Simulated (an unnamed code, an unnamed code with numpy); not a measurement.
# KBr: doping and the phonons, part 2 of 2

Does heavy doping soften KBr? The cell was relaxed beforehand at this level; its volume lies 15.1 % under that of the starting entry.

unnamed code; DFT LDA, scalar-relativistic, plane waves, PAW.

So far, highest frequency (cm⁻¹): step 4 (phonons, charge -0.3 e/cell) 155; step 12 (charge 0.04 e/cell) 134; step 14 (charge 0.12 e/cell) 133. The relaxed cell has a = 3.828 Å (conventional setting).

## 16. Phonons, charge 0.3 e/cell

File input.yaml:

```yaml
crystal:
  lattice:
    - [3.8283966384, 0.0, 0.0]
    - [0.0, 3.8283966384, 0.0]
    - [0.0, 0.0, 3.8283966384]
  atoms:
    - { symbol: K, position: [0.0, 0.0, 0.0] }
    - { symbol: Br, position: [0.5, 0.5, 0.5] }
total_charge: 0.3
kpoints:
  mp_grid: { grid: [10, 10, 10] }
hamiltonian:
  xc: lda
scf:
  occupations: { method: fermi_dirac, width: 0.026 }
  n_extra_bands: 8
output:
  eigenvalues: true
phonons:
  method: dfpt
  qmesh: [2, 2, 2]
  temperatures: { t_max: 1000, t_step: 50 }
  qpath:
    path:
      - [[0.0, 0.0, 0.0], [0.0, 0.5, 0.0], [0.5, 0.5, 0.0], [0.0, 0.0, 0.0], [0.5, 0.5, 0.5], [0.0, 0.5, 0.0]]
      - [[0.5, 0.5, 0.5], [0.5, 0.5, 0.0]]
    npoints: 10
```

On the command line:

```
$ dft run input.yaml --threads 4 --pin off --max-ram 8192MiB --backend cpu --events-out ev --progress --plain --runs-dir out
```

Elapsed: 30 s, on 4 threads of Arm Neoverse V1, shared host; peak memory 0.65 GiB.

No LO-TO term. The phonon branches at the labelled points (cm⁻¹):

```
    point  branch 1  branch 2  branch 3  branch 4  branch 5  branch 6
        Γ         0         0         0       116       116       116
  halfway        39        39        61       106       106       119
        X        67        67        86        86        89       120
  halfway        64        69        69        86       119       129
        M        62        62        72        84       137       137
  halfway        45        52        77        98       108       124
        Γ         0         0         0       116       116       116
  halfway        59        59        72       109       117       117
        R        84        84        84       114       114       114
  halfway        65        67        77       104       116       128
        X        67        67        86        86        89       120
jump to R        84        84        84       114       114       114
  halfway        71        71        78       100       127       127
        M        62        62        72        84       137       137
```

The highest branch reaches 137 cm⁻¹ on this path, at M. No branch goes imaginary on this path.

## 17. The series

This step: DFT LDA, scalar-relativistic, plane waves, PAW (unnamed code with numpy post-processing).

At the cell of the ground state; adiabatic phonons, no LO-TO term. Series, by row:

```
cell charge x on a uniform background (positive: holes) (e/cell)  carriers (cm^-3)  pressure change (GPa)  gap between the band sets (eV)  Fermi level - valence top (eV)  largest force component (eV/Å)  highest Γ mode (cm⁻¹)  lowest optical Γ mode (cm⁻¹)  lowest mode off Γ (cm⁻¹)
                                                            -0.3           5.35e21                 -0.212                           3.972                           5.404                               0                  104.9                         104.9                      61.1
                                                           -0.12           2.14e21                  0.165                           3.998                           5.138                               0                  105.1                         105.1                      55.6
                                                           -0.04           7.13e20                  0.224                           4.014                           4.807                               0                  105.3                         105.3                      49.3
                                                               0                 0                 -0.004                           4.029                               -                               0                    106                           106                        49
                                                            0.04           7.13e20                  0.272                           4.089                         -0.0651                               0                    108                           108                      54.9
                                                            0.12           2.14e21                  0.853                           4.207                         -0.1612                               0                    111                           111                      61.8
                                                             0.3           5.35e21                  2.234                           4.475                         -0.2394                               0                  115.5                         115.5                      62.5
```

Frequency against cell charge x on a uniform background (positive: holes):

```
cell charge x on a uniform background (positive: holes) (e/cell)  highest Γ mode (cm⁻¹)  lowest optical Γ mode (cm⁻¹)  lowest mode off Γ (cm⁻¹)
                                                          -0.300                    105                           105                      61.1
                                                          -0.120                    105                           105                      55.6
                                                          -0.040                    105                           105                      49.3
                                                           0.000                    106                           106                        49
                                                           0.040                    108                           108                      54.9
                                                           0.120                    111                           111                      61.8
                                                           0.300                    116                           116                      62.5
```

## 18. What came out

* cell charge x on a uniform background (positive: holes) (e/cell), first and last: -0.3 and 0.3
* pressure change (GPa), first and last: -0.212 and 2.234
* gap between the band sets (eV), first and last: 3.972 and 4.475
* Fermi level - valence top (eV), first and last: 5.404 and -0.2394
* highest Γ mode (cm⁻¹), first and last: 104.9 and 115.5
* lowest optical Γ mode (cm⁻¹), first and last: 104.9 and 115.5
* lowest mode off Γ (cm⁻¹), first and last: 61.1 and 62.5

With electrons at 5.4e21 cm⁻³ the highest zone-centre frequency falls by 1.0 %. With holes at 5.4e21 cm⁻³ the highest zone-centre frequency rises by 9.0 %. The highest zone-centre frequency goes from 106 to 116 cm⁻¹ at the last point. The lowest frequency off the zone centre on the q-mesh goes from 49 to 62 cm⁻¹ at the last point. Frequencies are ranked by size, not followed by pattern, so where modes cross a single mode can soften far more than these figures show. The ions stay at the places of the neutral crystal. The added charge is neutralised by a uniform background, so no dopant atoms are present, and the pressure of such a cell depends on that convention. Spin–orbit coupling is left out, which can shift and split bands of the heavier elements.

[Launcher and loader lines and one remark on files are left out of these logs.]

[Logs are printed without paths, hosts, clocks, repeated set-up lines and the standing remarks that a program may print on its own settings, such as how far it seeks lower states.]

[Hosts, paths, dates, database ids (printed as entryN), source tags and the programs' standing remarks are cut or masked in the printed files.]
